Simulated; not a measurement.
# Charge state −1 of Ti_Al in AlN (F-43m), part 2 of 2

Wanted: the geometry of Ti_Al at charge −1 in AlN (F-43m), and the states that it brings. We take a cell of 54 host atoms with 1 Al taken out and 1 Ti put in.

Plane-wave PAW DFT, r2SCAN; relaxation and single points of a defect supercell at fixed charge in a uniform background.

So far: The structure; Relaxation, r2SCAN.

### 3. Levels and charges at this geometry

Level of this step: plane-wave PAW DFT, r2SCAN; single point of a charged defect supercell on the structure relaxed with r2SCAN; PAW set soft_1.

The relaxed structure is kept and the sampling changed to a 2×2×2 shifted mesh. This run also reports how far each state near the gap is spread, and the spin density at the nuclei.

The sampling is now a 2×2×2 shifted mesh.

File qm1_M2.point/input.yaml:

```yaml
crystal:
  checkpoint: "../qm1_M2.relax.run"
  host: checkpoint
total_charge: -1
basis:
  ecutwfc: 500
  xc_grid: 2
hamiltonian:
  xc: r2scan
  pseudopotentials: { kind: paw, paw: { folder: soft_1 } }
kpoints:
  mp_grid: { grid: [2, 2, 2], shift: [0.5, 0.5, 0.5] }
magnetization:
  spin_polarized: true
  initial_magnetization: 2
  spin_locking: { lock_magnetization: hard }
scf:
  occupations: { method: fermi_dirac, width: 0.01 }
  max_iter: 60
output:
  forces: true
  eigenvalues: true
  charged_corrections:
    epsilon: 4.64
    static_epsilon: 8.51
    defect_position: [0.333333, 0.666667, 0.666667]
  eigenstates: { localisation: true }
  populations: true
  efg: {}
  band_densities: [{ bands: [v1, v1] }, { bands: [c1, c1] }]
  write_density: true
  write_potential: true
  volumetric_format: npy
checkpoint:
  read: "../qm1_M2.relax.run"
  write: "../qm1_M2.point.run"
  compress: false
  write_wavefunctions: false
  write_every: 100000
```

On the command line:

```console
dft run input.yaml --threads 4 --pin off --max-ram 7536MiB --backend cpu --events-out ev --progress --plain --runs-dir out
```

Numbers of over 12 decimals in the logs are rounded to 6 here.

Output:

```text
[...]
crystal.checkpoint: the structure is that of <dir>, a `relax` run, at its step 6: its result, under r2scan at a charge of -1 e; 54 atoms read, 1 with a starting moment; crystal.structure_sha256 for this input is
[...]
Crystal: 54 atoms, lattice volume = 563.102 Å³
Basis set: ecut = 500 eV, 14331 PW (Γ), exchange–correlation on 144×144×144 points (8 copies of the dense FFT grid, shifted against one another)
Bands: 168, of which v1, the nominal top of the filled ones, is band 113 counted from 1 (112 counted from 0)
Symmetry: 1 space group operations
[...]
k-points: 4 of 8 (time reversal used)
[...]
Stability of the state it starts from, as read at its close in the collinear treatment: not read, because the mixer in use, unlike msr1, does not test its closes by its own steps (another_mixer); its run was given moments
Starting moments: Σ|m| = 2 μB on 1 of 54 sites; this step starts from the density that it was given
[...]
SCF iter  12: F=-27019.149939 eV  HF=-27019.149938 eV  |F-HF|=2.10e-8  |Δ(HF+E_count)|=   1.16e-7  Δρ=2.45e-6 (↑2.45e-6 ↓1.75e-6)  dr2=4.51e-8  dr2_τ=4.49e-10  dr2_m=1.32e-9  M=2.000 μB ∫|m|=2.138 μB  ethr=4.42e-11  ⟨swp⟩=8.0  Hψ=6710  notcnv=0
SCF 1 converged in 12 iterations: F = -27019.149939 eV  dr2 = 4.51e-8
[...]
this state was not tested for a lower state beside it, because the mixer in use, unlike msr1, does not test its closes by its own steps (another_mixer; see scf.mixing.algorithm and scf.lower_state_search)
SCF converged after 12 iterations
Magnetization: 2.0000 μB (114.0000 up, 112.0000 down)
Absolute magnetization: 2.1401 μB (∫|ρ↑−ρ↓|, with the PAW one-centre terms)
[...]
Per-site moments (μB) at R_I (Å): [(0.00132515, 0.770826), (0.00117411, 0.778710), (0.000602694, 0.779779), [... 51 left out ...]
Free energy (F): -27019.149939 eV
[...]
Internal energy: -27019.149938 eV  (E = F + TS)
E sigma→0 (E₀):  -27019.149939 eV
Entropy (-TS):   -0.000000 eV (-0.000 meV/atom)
Fermi energy:    10.943570 (↑ 10.945837, ↓ 9.002141) eV
[...]
--- Forces (eV/Å), atoms counted from 1 ---
  atom   1  Al     0.05769083    -0.00514096     0.09281404
  atom   2  N     -0.04837504    -0.02005019    -0.04960565
  [... 10 atoms left out ...]
  atom  13  Al     0.10821043    -0.03309544    -0.09970978
  [... 4 atoms left out ...]
  atom  18  N     -0.10666267     0.07095470    -0.08008653
  [... 2 atoms left out ...]
  atom  21  Al     0.07644382     0.04438031     0.03487939
  [... 3 atoms left out ...]
  atom  25  Al    -0.03396621     0.10807242    -0.09724529
  [... 4 atoms left out ...]
  atom  30  N      0.05393062    -0.10064127    -0.08460632
  atom  31  Al     0.08092924     0.07978907     0.07929074
  [... 2 atoms left out ...]
  atom  34  N      0.02364514     0.03999720    -0.04831189
  atom  35  Ti    -0.08676692    -0.12705984     0.14938079
  atom  36  N      0.03000920     0.02991250    -0.09454974
  [... 14 atoms left out ...]
  atom  51  Al     0.04461586     0.07047991     0.03765211
  [... 3 atoms left out ...]
  max |Σ_I F_I| component: 1.63e-2 eV/Å
--- PAW observables at the nuclei: V_zz in 10²¹ V/m², potentials from the cell's mean, atoms counted from 1 ---
  [... 24 lines on atoms farther from the defect left out ...]
  atom  13  Al V_zz =    -0.591628   η = 0.2810   by run symmetry: allowed
            electrostatic potential = -1231.062707 V   contact ρ = 10107.936216 e/Å³   contact ρ_s (e/Å³): all electrons +0.010393, valence +0.009561
  [... 8 lines on atoms farther from the defect left out ...]
  atom  18  N  V_zz =    -1.515060   η = 0.5969   by run symmetry: allowed
[...]
atom  21  Al V_zz =    -0.866833   η = 0.8059   by run symmetry: allowed
[...]
atom  25  Al V_zz =    -0.601012   η = 0.2784   by run symmetry: allowed
[...]
atom  30  N  V_zz =    -1.500183   η = 0.6187   by run symmetry: allowed
[...]
atom  31  Al V_zz =    +0.344597   η = 0.6108   by run symmetry: allowed
[...]
atom  34  N  V_zz =    +0.811777   η = 0.8395   by run symmetry: allowed
[...]
atom  35  Ti V_zz =    +4.657452   η = 0.2545   by run symmetry: allowed
[...]
atom  36  N  V_zz =    -2.366643   η = 0.1022   by run symmetry: allowed
[...]
atom  51  Al V_zz =    -0.855169   η = 0.8316   by run symmetry: allowed
[...]
--- Charged-cell corrections in eV (Makov–Payne, q = -1.000 e, ε = 4.640 of the electrons, 8.510 with the ions) ---
[...]
E_corr1          = +0.542727  (monopole, q²α_M/2εL)
  F Makov-Payne    = n/a  (the rows are of the electrons' constant alone; dft place-levels tells what screens the charge)
[...]
--- Band table (eV; the first three rows and the last of 8) ---
[...]
[... further k-points left out ...]
--- Löwdin populations: 54 sites ---
  site symbol       q [e]    m [muB]
     0     Al      1.9013     0.0105
     1      N      6.0552     0.0018
  [... 10 atoms left out ...]
    12     Al      1.9687     0.0812
  [... 4 atoms left out ...]
    17      N      6.0224     0.0019
  [... 2 atoms left out ...]
    20     Al      1.9273     0.0200
  [... 3 atoms left out ...]
    24     Al      1.9687     0.0808
  [... 4 atoms left out ...]
    29      N      6.0231     0.0033
    30     Al      1.9713     0.0915
  [... 2 atoms left out ...]
    33      N      6.0553     0.0369
    34     Ti     10.8994     1.1675
    35      N      6.0025    -0.0241
  [... 14 atoms left out ...]
    50     Al      1.9271     0.0194
  [... 3 atoms left out ...]
  spilling = 0.008229 (of n_electrons = 226.000000)
--- Band densities, each state counted as filled ---
  window                                       electrons  max residual (eV)  cut levels
  bands: [v1, v1]                    1.000000 + 1.000000             4.9e-4           0
  bands: [c1, c1]                    1.000000 + 1.000000             4.9e-4           0
```

It took 2.5 min on 4 threads of Arm Neoverse V1, shared host; peak memory 3.1 GiB.

Under r2SCAN at a 2×2×2 shifted mesh the largest force component on this structure is 0.15 eV/Å, so it isn't at rest in these settings.

States next to the filling edge at the first k-point, on the run's own zero (eigenstates.tsv). The participation number counts the atoms that a state is spread over, of 54; bands count from 0.

```
spin  band  energy (eV)  occupation  participation  largest share on  share
down   106        6.538        1.00           25.3               N12   0.07
down   107        6.558        1.00           15.8               N36   0.17
down   108        6.683        1.00           31.0               N34   0.07
down   109        6.700        1.00           28.3               N18   0.08
down   110        6.859        1.00           18.7               N50   0.10
down   111        6.898        1.00           10.5               N34   0.24
down   112       11.643        0.00           12.4              Ti35   0.26
down   113       11.835        0.00           21.4              Ti35   0.18
down   114       11.846        0.00           16.4              Ti35   0.22
down   115       12.135        0.00           19.5              Ti35   0.20
down   116       12.198        0.00            6.7              Ti35   0.37
  up   108        6.658        1.00           30.2               N34   0.08
  up   109        6.671        1.00           26.9               N30   0.09
  up   110        6.811        1.00           22.5               N50   0.10
  up   111        6.830        1.00           16.6               N34   0.15
  up   112       10.369        1.00            7.7              Ti35   0.32
  up   113       10.624        1.00            2.4              Ti35   0.63
  up   114       11.458        0.00            5.7              Ti35   0.40
  up   115       11.638        0.00            3.0              Ti35   0.57
  up   116       11.773        0.00            5.0              Ti35   0.43
  up   117       12.089        0.00           47.9              Al11   0.03
  up   118       12.315        0.00           38.1              Ti35   0.09
```

Under r2SCAN at the first k-point of a 2×2×2 shifted mesh, the highest filled state is spin up, spread over 2 of 54 atoms, and the lowest empty one, 0.83 eV above it, is spin up, spread over 6 of 54 atoms.

Löwdin populations of the atoms near the centre, and their excess over far atoms of the same element, which can also hold differences between inequivalent host sites (the log counts sites from 0):

```csv
atom,distance from the centre (Å),electrons,excess
Ti35,0.19,10.899,-
N34,1.98,6.055,-0.003
N18,2.03,6.022,-0.036
N30,2.03,6.023,-0.035
N36,2.05,6.002,-0.056
Al13,3.04,1.969,0.067
Al25,3.04,1.969,0.067
Al31,3.06,1.971,0.070
```

The largest moments in the atoms' spheres: Ti35 0.69, N34 0.02, N14 0.02, N26 0.02, N8 0.02, N36 -0.02 μB.

Isotropic hyperfine couplings from the contact spin densities (Fermi contact term with core polarisation, no dipolar part), the largest:

| atom | isotope | distance from the centre (Å) | contact spin density (e/Å³) | A (MHz) |
| --- | --- | --- | --- | --- |
| N14 | 14N | 3.66 | 0.315 | 7.5 |
| N26 | 14N | 3.66 | 0.312 | 7.5 |
| N8 | 14N | 3.65 | 0.274 | 6.6 |
| Al21 | 27Al | 3.08 | 0.0612 | 5.3 |
| Al51 | 27Al | 3.09 | 0.0608 | 5.2 |
| Al29 | 27Al | 3.11 | 0.0602 | 5.2 |
| Al17 | 27Al | 3.11 | 0.0598 | 5.2 |
| Al15 | 27Al | 5.35 | 0.0450 | 3.9 |
| Al27 | 27Al | 5.34 | 0.0444 | 3.8 |
| Ti35 | 47Ti | 0.19 | 0.187 | -3.5 |

Spin density in the ac plane at fractional y = 0.667, through the centre, with atoms of Al and Ti within 0.45 Å of it.

Ten even steps from '0' (-0.01 e/Å³) to '9' (0.66 e/Å³), each cell a mean:
```
00000000000000000000000000
00001110000000000000000000
00001111000000000000000000
00000121000000000000000000
00000132100000000000000000
00000037300000000000000000
00000017951000000000000000
00000003992000000000000000
00000000386100000000000000
00000000023200000000000000
00000000000000000000000000
00000000000000000000000000
00000000000000000000000000
00000000000000000000000000
00000000000000000000000000
00000000000000000000000000
00000000000000000000000000
00000000000000000000000000
00000000000000000000000000
00000000000000000000000000
00000000000000000000000000
00000000000000000000000000
00000000000000000000000000
00000000000000000000000000
```
Columns run along a (9.3 Å), rows up along c (9.3 Å). Atoms in or near the plane, at fractional coordinates: Al at (0.01, 0.00), Al at (0.00, 0.33), Al at (0.00, 0.66), Al at (0.33, 0.00), Al at (0.33, 0.33), Ti at (0.33, 0.69), Al at (0.67, 0.00), Al at (0.66, 0.33), Al at (0.67, 0.66).

Valence density in the ac plane at fractional y = 0.667, through the centre, with atoms of Al and Ti within 0.45 Å of it. It is the smooth field of the valence electrons, not physical close to the nuclei.

Ten steps, logarithmic in the rise over the least value, from '_' (0.05 × 1e0 e/Å³) to '@' (9.70 × 1e0 e/Å³), each cell a mean:
```
____....::::....______..........______............__
..........................____..............____....
------::........::------::..____..::----::..____..::
--====--::::::::::--====--::..__..::======--..__..::
--==++==------==----==++++==::....::==++++==--....::
--==++++==--**####++====++==--::..::--++++++==::....
..--======--**@@@@@@**======--::__..::--======--..__
__..::--::::==%%@@@@%%==::--::::______::------::..__
____........::++%%%%##==::......______....::......__
........______..==++++--..____..............____....
::----::..______..::----::..____..::----::..______..
--======::..__..::--------::..__..::======--........
--==++++==::....::--==++==--::....::==++++==--::....
::==++++++--::....--==++++==--....::--++++++==::....
..--======--::..__::--==++==--::__..::--======--..__
__..::------::..____::--------::______::------::..__
____............______..::::::..______............__
..........____..............................____....
------::..____..::------::..____..::----::..______..
--======::..__..::--====--::..__..::======--..____..
--==++++==::....::--++++++--::....::==++++==--::....
::==++++==--::..::--==++++==--::..::--++++++==--....
..--======--::..__::--======--::__..::--======--..__
__..::------::______::--------::______::------::..__
```
Columns run along a (9.3 Å), rows up along c (9.3 Å). Atoms in or near the plane, at fractional coordinates: Al at (0.01, 0.00), Al at (0.00, 0.33), Al at (0.00, 0.66), Al at (0.33, 0.00), Al at (0.33, 0.33), Ti at (0.33, 0.69), Al at (0.67, 0.00), Al at (0.66, 0.33), Al at (0.67, 0.66).

Electrostatic potential energy in the ac plane at fractional y = 0.667, through the centre, with atoms of Al and Ti within 0.45 Å of it. With pseudopotentials it is smooth inside the atoms' cores, unlike the true potential.

Values in eV, 13 rows by 16 columns, each cell a mean:
```
  6  -4   5   8  -1   4  -3   2   9   3   1   2  -3   8   7  -2
  3   1   7   9   8   4   1   6  10   9   6   2   4   9  10   8
  6   1   7   2  -6  -2   4   2   7   3   4   5  -3   6   5   3
  0   2   7  -2 -13 -13  -8   4   5  -4   3  -1   1   5  -3   1
 11  -4   7   7  -8 -13 -13   0   8   0   6   8  -3   8   2   2
 -2  -2   7  10   8   2  -1   6   9   9   2  -2  -1   8   9   4
  7   1   7   8   7   9   7   7   9   7   8   6   1   8   7   7
 -1   0   0   2  -4  -1   1  -1   4  -4  -2   0  -1   3  -2  -3
 12  -3   8   5  -1  14   0   5   8  -2  12   5   1   9   0   6
 -1  -5   6   9   3  -1  -4   2   9   6  -1  -2  -2   8   8   0
  7   3   8   9   9   8   4   6   9   9   8   5   5   9   9   9
  2   0   2   4  -2   1   1  -3   5  -2  -1   3  -4   4   3  -2
  6  -1   7   2   1   9  -1   5   6  -3  10   1   3   7  -1   4
```
Columns run along a (9.3 Å; values clipped at the 3rd and 97th percentile), rows up along c (9.3 Å). Atoms in or near the plane, at fractional coordinates: Al at (0.01, 0.00), Al at (0.00, 0.33), Al at (0.00, 0.66), Al at (0.33, 0.00), Al at (0.33, 0.33), Ti at (0.33, 0.69), Al at (0.67, 0.00), Al at (0.66, 0.33), Al at (0.67, 0.66).

From the caveats of place-levels on the r2SCAN run of this state at a 2×2×2 shifted mesh, each cut to its opening words:

- charge −1 (2 μB): a band-filling correction moves a carrier to the host's band edge, which changes its energy by -0.114 eV
- charge −1 (2 μB): its alignment with the host at atomic sites is doubtful: the mean over the far sites moves by +0.1443 eV from their farther parts to their nearer, more than [...]
- charge −1 (2 μB): flagged: stability check not made

### 4. What came out

```json
{
  "charge": "−1",
  "total moment": "2.00 μB, locked in the input",
  "energy gained in the first finished relaxation of this state as set up": "2.17 eV, from the randomly displaced start",
  "largest displacement from the ideal sites": "0.20 Å",
  "neighbours of Ti35": "N 1.93, N 2.01, N 2.01, N 2.17, Al 2.87, Al 2.91, Al 2.91 Å",
  "move of Ti35 off its site": "0.20 Å",
  "highest filled state at the first k-point": "spin up, spread over 2 of 54 atoms",
  "lowest empty state at the first k-point": "0.83 eV above it, spin up, spread over 6 of 54 atoms"
}
```

What this shows: At charge −1 the cell relaxes by 2.17 eV from its start (a figure that depends in part on that start) in its first finished relaxation; after the last one (r2SCAN) atoms stand up to 0.20 Å from the ideal sites; at the first k-point the highest filled state is spread over 2 of 54 atoms and the lowest empty one lies 0.83 eV above it. place-levels (r2SCAN) holds charge −1 at 2 μB (lowest) and 0 μB (0.24 eV over the lowest), and puts (0/−1) at 4.13 eV (with band filling) above the valence top, with a gap of 3.92 eV. The energy fell by 2.171 eV from the randomly displaced start; against the sites as typed, Ti35 ends farthest off, by 0.20 Å, once the mean shift is taken out. Against a neutral run at the same places, place-levels reads the difference in charge as narrow (1.28 Å where it is widest against the cell, wide from 1.31 Å); the carrier so read can be that of either run. Under r2SCAN at a 2×2×2 shifted mesh, the place-levels run that reads this state adds a band-filling term of -0.11 eV, which it does where it finds carriers beyond a band edge of the host. Keep in mind: r2SCAN makes the gap too small and tends to spread out bound carriers; force components of up to 0.15 eV/Å remain in a run at the final settings.

[Logs are printed without paths, hosts, clocks, repeated set-up lines and the standing remarks that a program may print on its own settings, such as how far it seeks lower states.]

[Hosts, paths, dates, database ids (printed as entryN), source tags and the programs' standing remarks are cut or masked in the printed files.]

[A defect's name tells the site on which it was built; relaxed atoms can leave that site.]

[For some hosts the program warned that the k-mesh of the response run may be too coarse for force constants and the static dielectric constant; such warnings are not shown here.]
